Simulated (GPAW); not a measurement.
# Al4C3 (R-3m): the Al K absorption edge

How do site, polarisation and core hole shape the Al K edge of Al4C3 (R-3m)?

Main program and level: GPAW 26.7.0; X-ray absorption from dipole matrix elements to empty bands, plane-wave PAW LDA.

The database entry behind the starting cell is an old determination (1934), so it need not match the best structure at ambient conditions.

**1. Starting point**

It takes space group R-3m (No. 166, trigonal). The conventional cell has a = 3.329 Å, b = 3.329 Å, c = 24.980 Å, α = 90.00°, β = 90.00°, γ = 120.00°. Al has 4 C at 1.90 to 2.17 Å nearest. Nearest to Al lie 4 C at 1.94 to 2.22 Å. C has 6 Al at 2.17 Å nearest. Nearest to C lie 5 Al at 1.90 to 2.22 Å. Farther neighbours are not listed.

Structure file:

```cif
data_structure
_symmetry_space_group_name_H-M 'P 1'
_symmetry_Int_Tables_number 1
_cell_length_a 8.5456
_cell_length_b 8.5456
_cell_length_c 8.5456
_cell_angle_alpha 22.464
_cell_angle_beta 22.464
_cell_angle_gamma 22.464
_cell_volume 79.92
loop_
_atom_site_label
_atom_site_type_symbol
_atom_site_fract_x
_atom_site_fract_y
_atom_site_fract_z
_atom_site_occupancy
Al1 Al 0.70700 0.70700 0.70700 1
Al2 Al 0.29300 0.29300 0.29300 1
Al3 Al 0.87200 0.87200 0.87200 1
Al4 Al 0.12800 0.12800 0.12800 1
C5 C 0.00000 0.00000 0.00000 1
C6 C 0.78300 0.78300 0.78300 1
C7 C 0.21700 0.21700 0.21700 1
```

**2. Ground state of the crystal**

A plain self-consistent run shows whether there is a gap, which decides the set-up of the core-hole run.

File scf.py:

```python
import numpy as np
from ase import Atoms
from ase.parallel import parprint, paropen
from gpaw import GPAW, PW, FermiDirac, Mixer, MixerDif, setup_paths
from gpaw.test import gen
setup_paths.insert(0, '.')
gen('Al', name='nch1s', xcname='LDA', corehole=(1, 0, 0), write_xml=True)
from gpaw.mpi import world
world.barrier()

atoms = Atoms('Al4C3',
    cell=[[1.6645, 0.96099952, 8.32666667],
     [-1.6645, 0.96099952, 8.32666667],
     [0, -1.92199905, 8.32666667]],
    scaled_positions=[[0.707, 0.707, 0.707],
     [0.293, 0.293, 0.293],
     [0.872, 0.872, 0.872],
     [0.128, 0.128, 0.128],
     [0, 0, 0],
     [0.783, 0.783, 0.783],
     [0.217, 0.217, 0.217]],
    pbc=True)
atoms.calc = calc = GPAW(legacy_gpaw=True, mode=PW(430), xc='LDA', setups={0: 'nch1s'},
    kpts={'size': (9, 9, 9), 'gamma': True}, occupations=FermiDirac(0.05),
    charge=0, mixer=Mixer(0.1, 5, 50), maxiter=150,
    convergence={'density': 0.0001}, txt='scf.txt')
energy = atoms.get_potential_energy() + calc.get_reference_energy()
ef = calc.get_fermi_level()
out = dict(energy=energy, fermi=ef, forces=atoms.get_forces().tolist())
parprint(f'all-electron energy {energy:.4f} eV, Fermi level {ef:.4f} eV')
ev = np.array([[calc.get_eigenvalues(k, s) for k in range(len(calc.get_ibz_k_points()))] for s in range(calc.get_number_of_spins())])
out['homo'], out['lumo'], out['counts'] = ev[ev < ef].max(), ev[ev > ef].min(), sorted(set((ev < ef).sum((0, 2)).tolist()))
out['filled'] = (ev[:, 0] < ef).sum(1).tolist()
import json
with paropen('out.json', 'w') as f:
    json.dump(out, f)
```

Started as:

```sh
$ OMP_NUM_THREADS=1 mpirun -n 4 gpaw python scf.py
```

Numbers of over 12 decimals in the logs are rounded to 6 here.

Output:

```text
Input parameters:
  convergence: {density: 0.0001}
  kpts: {gamma: True,
         size: (9, 9, 9)}
  maxiter: 150
  mixer: {backend: pulay,
          beta: 0.1,
          method: separate,
          nmaxold: 5,
          weight: 50}
  mode: {ecut: 430.0,
         name: pw}
  occupations: {fixmagmom: False,
                name: fermi-dirac,
                width: 0.05}
  setups: {0: nch1s}

Initialize ...

[... PAW data sets ...]

Reference energy: -29370.092849  # eV

Spin-paired calculation

[... convergence settings ...]
Symmetries present (total): 2
  [... symmetry matrices ...]

729 k-points: 9 x 9 x 9 Monkhorst-Pack grid
205 k-points in the irreducible part of the Brillouin zone
       k-points in crystal coordinates                weights
   0:     0.00000000    0.00000000    0.00000000          1/729
   1:     0.00000000    0.00000000    0.11111111          2/729
   2:     0.00000000    0.00000000    0.22222222          2/729
   3:     0.00000000    0.00000000    0.33333333          2/729
   4:     0.00000000    0.00000000    0.44444444          2/729
   5:     0.11111111   -0.11111111    0.00000000          2/729
   6:     0.11111111   -0.11111111    0.11111111          4/729
   7:     0.11111111   -0.11111111    0.22222222          4/729
   8:     0.11111111   -0.11111111    0.33333333          4/729
   9:     0.11111111   -0.11111111    0.44444444          4/729
          ...
 204:     0.44444444    0.44444444    0.44444444          2/729

Wave functions: Plane wave expansion
  Cutoff energy: 430.000 eV
  Number of coefficients (min, max): 1603, 1642
  Pulay-stress correction: 0.000000 eV/Ang^3 (de/decut=0.000000)
  Using FFTW library
  Wavefunction extrapolation:
    Improved wavefunction reuse through dual PAW basis

Occupation numbers: Fermi-Dirac:
  width: 0.0500  # eV

Eigensolver
   Davidson(niter=2)

Densities:
  Coarse grid: 42*42*42 grid
  Fine grid: 84*84*84 grid
  Total Charge: 0.000000

Density mixing:
  Method: separate
  Backend: pulay
  Linear mixing parameter: 0.1
  old densities: 5
  Width of damping distribution: 1.1
  Damping of long wavelength oscillations: 50

[... Hamiltonian set-up ...]
Number of atoms: 7
Number of atomic orbitals: 28
Number of bands in calculation: 19
Number of valence electrons: 24
Bands to converge: occupied

... initialized

Initializing position-dependent things.

Density initialized from atomic densities
Creating initial wave functions:
  19 bands from LCAO basis set

       Al

       C

       Al

       Al

       C

       Al

       C

Atomic positions and initial magnetic moments

Positions:
   0 Al     0.000000   -0.000000   17.660860    ( 0.0000,  0.0000,  0.0000)
   1 Al    -0.000000   -0.000000    7.319140    ( 0.0000,  0.0000,  0.0000)
   2 Al     0.000000   -0.000000   21.782560    ( 0.0000,  0.0000,  0.0000)
   3 Al     0.000000   -0.000000    3.197440    ( 0.0000,  0.0000,  0.0000)
   4 C      0.000000    0.000000    0.000000    ( 0.0000,  0.0000,  0.0000)
   5 C      0.000000   -0.000000   19.559340    ( 0.0000,  0.0000,  0.0000)
   6 C      0.000000   -0.000000    5.420660    ( 0.0000,  0.0000,  0.0000)

Unit cell:
           periodic     x           y           z      points  spacing
  1. axis:    yes    1.664500    0.961000    8.326667    42     0.0682
  2. axis:    yes   -1.664500    0.961000    8.326667    42     0.0682
  3. axis:    yes    0.000000   -1.921999    8.326667    42     0.0682

  Lengths:   8.545610   8.545610   8.545610
  Angles:   22.463553  22.463553  22.463553

Effective grid spacing dv^(1/3) = 0.1026

iter:   1   -54.550474
iter:   2   -51.391636   -1.39  -0.51
iter:   3   -47.932162   -0.68  -0.62
iter:   4   -47.845540   -1.87  -1.07
iter:   5   -47.924280   -2.34  -1.26
iter:   6   -47.820403   -2.17  -1.45
iter:   7   -47.817060   -2.90  -2.08
iter:   8   -47.814519c  -4.78  -2.16
iter:   9   -47.811191c  -3.64  -2.27
iter:  10   -47.811217c  -4.80  -2.72
iter:  11   -47.811033c  -5.19  -2.87
iter:  12   -47.811022c  -6.07  -3.13
iter:  13   -47.811015c  -6.06  -3.23
iter:  14   -47.811013c  -6.58  -3.96
iter:  15   -47.811013c  -8.45c -4.10c

Converged after 15 iterations.

Dipole moment: (-0.000000, -0.000000, 0.000000) |e|*Ang

Energy contributions relative to reference atoms: (reference = -29370.092849)

Kinetic:        +51.045894
Potential:      -38.631363
External:        +0.000000
XC:             -60.198816
Entropy (-ST):   -0.000000
Local:           -0.026728
SIC:             +0.000000
--------------------------
Free energy:    -47.811013
Extrapolated:   -47.811013

Showing only first 2 kpts
 Kpt  Band  Eigenvalues  Occupancy
  0    10      6.98653    2.00000
  0    11      6.98653    2.00000
  0    12     10.26230    0.00000
  0    13     11.14758    0.00000

  1    10      6.71123    2.00000
  1    11      6.92523    2.00000
  1    12     10.78834    0.00000
  1    13     11.51698    0.00000

Fermi level: 7.75892

Gap: 1.542 eV
Transition (v -> c):
  (s=0, k=0, n=11, [0.00, 0.00, 0.00]) -> (s=0, k=19, n=12, [0.11, 0.11, -0.44])
Direct/indirect transitions are different
Direct gap: 2.235 eV
Transition at: (s=0, k=4, n=11, [0.00, 0.00, 0.44])

Forces in eV/Ang:
  0 Al    0.00000    0.00001   -0.60200
  1 Al    0.00000   -0.00001    0.60200
  2 Al    0.00000    0.00001   -0.61481
  3 Al    0.00000   -0.00001    0.61481
  4 C     0.00000   -0.00000   -0.00000
  5 C     0.00000    0.00001    0.15158
  6 C     0.00000   -0.00001   -0.15158
Scalar-relativistic atomic LDA calculation for Al (Aluminium, Z=13)
Core hole in 1s state (1s occupation: 2.0)
450 radial gridpoints.
|------------------------------------------------|
|------------------------------------------------|
[... the atom generator's iteration count ...]

Energy contributions:
-------------------------
Kinetic:     +241.907748
XC:           -17.475820
Potential:   -466.184455
-------------------------
Total:       -241.752526

state      eigenvalue         ekin         rmax
-----------------------------------------------
1s^2.0 :   -55.275624    79.068605        0.079
2s^2.0 :    -3.950529    10.716381        0.498
2p^6.0 :    -2.562254     9.904148        0.428
3s^2.0 :    -0.287726     1.129441        2.062
3p^1.0 :    -0.102289     0.654006        2.636
-----------------------------------------------
(units: Bohr and Hartree)

Generating PAW setup
Kinetic energy of the core from tauc = 239.438228
Cutoffs:
rc(s)=2.050
rc(p)=2.050
rc(d)=2.050
rc(vbar)=1.845
rc(comp)=2.050
rc(nct)=2.050

Kinetic energy of the core states: 238.994859
Charge: 0.0
Core electrons: 10.0
Valence electrons: 3.0
Pseudo-core charge: 0.393537
Shape function alpha=2.380
Pseudo-electron charge 3.499916
state    eigenvalue         norm
--------------------------------
3s(2) :    -0.287726     1.053448
*s    :     0.712274
3p(1) :    -0.102289     0.999482
*p    :     0.897711
*d    :     0.000000
--------------------------------

Diagonalizing with gridspacing h=0.050

state   all-electron     PAW
-------------------------------
3s:      -0.287726    -0.287811
3p:      -0.102289    -0.102345
*d:                    0.027274
*f:                    0.064816
-------------------------------
all-electron energy -29417.9039 eV, Fermi level 7.7589 eV
```

It took 2.3 min on 4 MPI ranks of Arm Neoverse V2, shared host; peak memory 0.33 GiB.

The mesh shows a gap of 1.54 eV, so the hole is first treated in a charged cell, without the excited electron.

**3. Spectrum without a core hole, Al atom 1**

Without a hole the spectrum is the empty density of states of the right symmetry on the absorber, weighted by matrix elements. It needs only the small cell and serves as the baseline. The data set with a hole of occupation 0 only carries the core orbital.

The absorber has 1 C at 1.90 Å and 3 C at 2.17 Å (distorted tetrahedral, site symmetry 3m).

File xas.py:

```python
import numpy as np
from ase import Atoms
from ase.parallel import parprint, paropen
from gpaw import GPAW, PW, FermiDirac, Mixer, MixerDif, setup_paths
from gpaw.test import gen
setup_paths.insert(0, '.')
gen('Al', name='nch1s', xcname='LDA', corehole=(1, 0, 0), write_xml=True)
from gpaw.mpi import world
world.barrier()

atoms = Atoms('Al4C3',
    cell=[[1.6645, 0.96099952, 8.32666667],
     [-1.6645, 0.96099952, 8.32666667],
     [0, -1.92199905, 8.32666667]],
    scaled_positions=[[0.707, 0.707, 0.707],
     [0.293, 0.293, 0.293],
     [0.872, 0.872, 0.872],
     [0.128, 0.128, 0.128],
     [0, 0, 0],
     [0.783, 0.783, 0.783],
     [0.217, 0.217, 0.217]],
    pbc=True)
atoms.calc = calc = GPAW(legacy_gpaw=True, mode=PW(430), xc='LDA', setups={0: 'nch1s'},
    kpts={'size': (9, 9, 9), 'gamma': True}, occupations=FermiDirac(0.02),
    charge=0, mixer=Mixer(0.1, 5, 50), maxiter=150,
    convergence={'density': 0.0001}, txt='scf.txt')
energy = atoms.get_potential_energy() + calc.get_reference_energy()
ef = calc.get_fermi_level()
out = dict(energy=energy, fermi=ef, forces=atoms.get_forces().tolist())
parprint(f'all-electron energy {energy:.4f} eV, Fermi level {ef:.4f} eV')
ev = np.array([[calc.get_eigenvalues(k, s) for k in range(len(calc.get_ibz_k_points()))] for s in range(calc.get_number_of_spins())])
out['homo'], out['lumo'], out['counts'] = ev[ev < ef].max(), ev[ev > ef].min(), sorted(set((ev < ef).sum((0, 2)).tolist()))
out['filled'] = (ev[:, 0] < ef).sum(1).tolist()

from ase.units import Ha
from gpaw.xas import dipole_matrix_elements
nb = int(calc.get_number_of_electrons() / 2) + 51
top, nb = nb, nb + 8 + nb // 12
nscf = calc.fixed_density(kpts={'size': (6, 6, 6), 'gamma': True}, nbands=nb,
    convergence={'bands': top, 'eigenstates': 1e-5}, maxiter=60, txt='nscf.txt')
cell = atoms.cell.array
ops = [cell.T @ U.T @ np.linalg.inv(cell.T) for U in nscf.wfs.kd.symmetry.op_scc]
filled = [12]  # bands filled in the ground state, by spin
E = np.arange(-25, 34, 0.1)
fwhm = np.interp(E, [4, 25], [0.9, 3.5])
Y, X, zero, highest = 0, 0, 1e9, 1e9
for spin in range(nscf.get_number_of_spins()):
    wfs = nscf.wfs
    A = dipole_matrix_elements(wfs.setups[0])
    eps = np.zeros((wfs.kd.nibzkpts, nb))
    d = np.zeros((3, A.shape[1], wfs.kd.nibzkpts, nb), complex)
    for kpt in wfs.kpt_u:
        if kpt.s == spin and 0 in kpt.P_ani:
            eps[kpt.k] = kpt.eps_n * Ha
            d[:, :, kpt.k] = (kpt.weight * wfs.nspins / 2) ** 0.5 * np.inner(A, kpt.P_ani[0])
    world.sum(eps)
    world.sum(d)
    T = np.einsum('amkn,bmkn->abkn', d, d.conj()).real
    T = sum(np.einsum('ai,ijkn,bj->abkn', R, T, R) for R in ops) / len(ops)
    empty = np.ones_like(eps, bool) & (np.arange(nb) >= filled[spin])
    zero, highest = min(zero, eps[empty].min()), min(highest, eps[:, top - 1].min())
    lines = [(eps, T, empty)] if spin == 0 else lines + [(eps, T, empty)]
for eps, T, empty in lines:
    f = np.einsum('aakn->akn', T).reshape(3, -1)
    x = eps.ravel() - zero
    w = np.interp(x, E, fwhm) / 2.35482
    g = np.exp(-0.5 * ((E[:, None] - x) / w) ** 2) / (w * (2 * np.pi) ** 0.5)
    Y = Y + (f * empty.ravel()) @ g.T
    X = X + (f * ~empty.ravel()) @ g.T
out.update(E=E.round(2).tolist(), xas=Y.tolist(), xes=X.tolist(), zero=zero, valid=highest - zero, nk=len(eps), nb=nb)
for i in range(0, len(E), 10):
    parprint(f'{E[i]:7.2f}', *(f'{v:10.3e}' for v in Y[:, i]))
import json
with paropen('out.json', 'w') as f:
    json.dump(out, f)
```

Started as:

```sh
$ OMP_NUM_THREADS=1 mpirun -n 4 gpaw python xas.py
```

Output:

```text
Input parameters:
  convergence: {density: 0.0001}
  kpts: {gamma: True,
         size: (9, 9, 9)}
  maxiter: 150
  mixer: {backend: pulay,
          beta: 0.1,
          method: separate,
          nmaxold: 5,
          weight: 50}
  mode: {ecut: 430.0,
         name: pw}
  occupations: {fixmagmom: False,
                name: fermi-dirac,
                width: 0.02}
  setups: {0: nch1s}

Initialize ...

[...]
*p    :     0.897711
*d    :     0.000000
--------------------------------

Diagonalizing with gridspacing h=0.050

state   all-electron     PAW
-------------------------------
3s:      -0.287726    -0.287811
3p:      -0.102289    -0.102345
*d:                    0.027274
*f:                    0.064816
-------------------------------
all-electron energy -29417.9039 eV, Fermi level 7.5200 eV
[...]
32.00  5.499e-06  5.498e-06  4.238e-06
  33.00  5.606e-06  5.603e-06  4.606e-06
[key lines of the parts left out:]
Converged after 15 iterations.
Dipole moment: (-0.000000, -0.000000, 0.000000) |e|*Ang
Free energy:    -47.811013
Fermi level: 7.52000
```

Elapsed: 4 min, on 4 MPI ranks; peak memory 0.46 GiB.

The Al K spectrum, Al atom 1, no core hole (energy from the lowest empty level; intensity scaled to a mean of 1 over the first 20 eV; polarised curves are means over the symmetry-equivalent atoms):

| E (eV) | isotropic | ε ⊥ c | ε ∥ c |
| --- | --- | --- | --- |
| -2.0 | 0.00 | 0.00 | 0.00 |
| -1.0 | 0.00 | 0.00 | 0.00 |
| 0.0 | 0.08 | 0.09 | 0.05 |
| 1.0 | 0.38 | 0.47 | 0.20 |
| 2.0 | 0.50 | 0.59 | 0.32 |
| 3.0 | 0.69 | 0.72 | 0.64 |
| 4.0 | 0.77 | 0.91 | 0.50 |
| 5.0 | 1.12 | 1.43 | 0.50 |
| 6.0 | 1.16 | 1.34 | 0.81 |
| 7.0 | 1.21 | 1.18 | 1.26 |
| 8.0 | 1.24 | 1.18 | 1.35 |
| 9.0 | 1.21 | 1.28 | 1.08 |
| 10.0 | 1.37 | 1.59 | 0.91 |
| 11.0 | 1.35 | 1.56 | 0.94 |
| 12.0 | 1.08 | 1.19 | 0.86 |
| 13.0 | 0.90 | 0.95 | 0.79 |
| 14.0 | 0.89 | 0.88 | 0.91 |
| 15.0 | 1.04 | 0.92 | 1.26 |
| 16.0 | 1.19 | 0.95 | 1.67 |
| 17.0 | 1.18 | 0.91 | 1.73 |
| 18.0 | 1.10 | 0.90 | 1.50 |
| 19.0 | 1.04 | 0.93 | 1.26 |
| 20.0 | 1.00 | 0.95 | 1.10 |
| 21.0 | 0.95 | 0.92 | 1.03 |
| 22.0 | 0.91 | 0.86 | 1.02 |
| 23.0 | 0.87 | 0.80 | 1.01 |
| 24.0 | 0.82 | 0.74 | 0.97 |
| 25.0 | 0.76 | 0.69 | 0.91 |
| 26.0 | 0.71 | 0.66 | 0.80 |
| 27.0 | 0.65 | 0.64 | 0.66 |
| 28.0 | 0.60 | 0.64 | 0.54 |
| 29.0 | 0.58 | 0.63 | 0.47 |

Main maxima below 24 eV (height): 1.1 eV (0.39), 5.5 eV (1.35), 7.5 eV (1.28), 10.5 eV (1.41) and 16.4 eV (1.20). A K edge sees empty p states on the absorber.

The same matrix elements for filled bands give the Al K emission of Al atom 1 (ground-state approximation; energy from the lowest empty level, largest value 1):

| E (eV) | emission |
| --- | --- |
| -24.00 | 0.00 |
| -23.25 | 0.00 |
| -22.50 | 0.00 |
| -21.75 | 0.00 |
| -21.00 | 0.00 |
| -20.25 | 0.00 |
| -19.50 | 0.00 |
| -18.75 | 0.00 |
| -18.00 | 0.00 |
| -17.25 | 0.00 |
| -16.50 | 0.00 |
| -15.75 | 0.00 |
| -15.00 | 0.01 |
| -14.25 | 0.04 |
| -13.50 | 0.12 |
| -12.75 | 0.22 |
| -12.00 | 0.40 |
| -11.25 | 0.33 |
| -10.50 | 0.05 |
| -9.75 | 0.00 |
| -9.00 | 0.07 |
| -8.25 | 0.34 |
| -7.50 | 0.45 |
| -6.75 | 0.46 |
| -6.00 | 0.74 |
| -5.25 | 0.82 |
| -4.50 | 0.79 |
| -3.75 | 0.97 |
| -3.00 | 0.99 |
| -2.25 | 0.54 |
| -1.50 | 0.10 |
| -0.75 | 0.00 |
| 0.00 | 0.00 |
| 0.75 | 0.00 |
| 1.50 | 0.00 |
| 2.25 | 0.00 |
| 3.00 | 0.00 |

Emission maxima: -11.8 eV (0.41), -5.6 eV (0.93) and -3.2 eV (1.00).

[end of part 1 of 4]

[Banner, clock and machine lines of the logs are left out without a mark of their own.]

[Logs are printed without paths, hosts, clocks, repeated set-up lines and the standing remarks that a program may print on its own settings, such as how far it seeks lower states.]

[Hosts, paths, dates, database ids (printed as entryN), source tags and the programs' standing remarks are cut or masked in the printed files.]

[Lists of maxima count a maximum above −3 eV only where it reaches 4 % of the highest in the window and stands out from its surroundings by 2 % of it (1.5 % where it reaches 55 %); shoulders and weaker maxima are passed over, and of the rest the first, up to two pre-edge ones and the few strongest are named.]
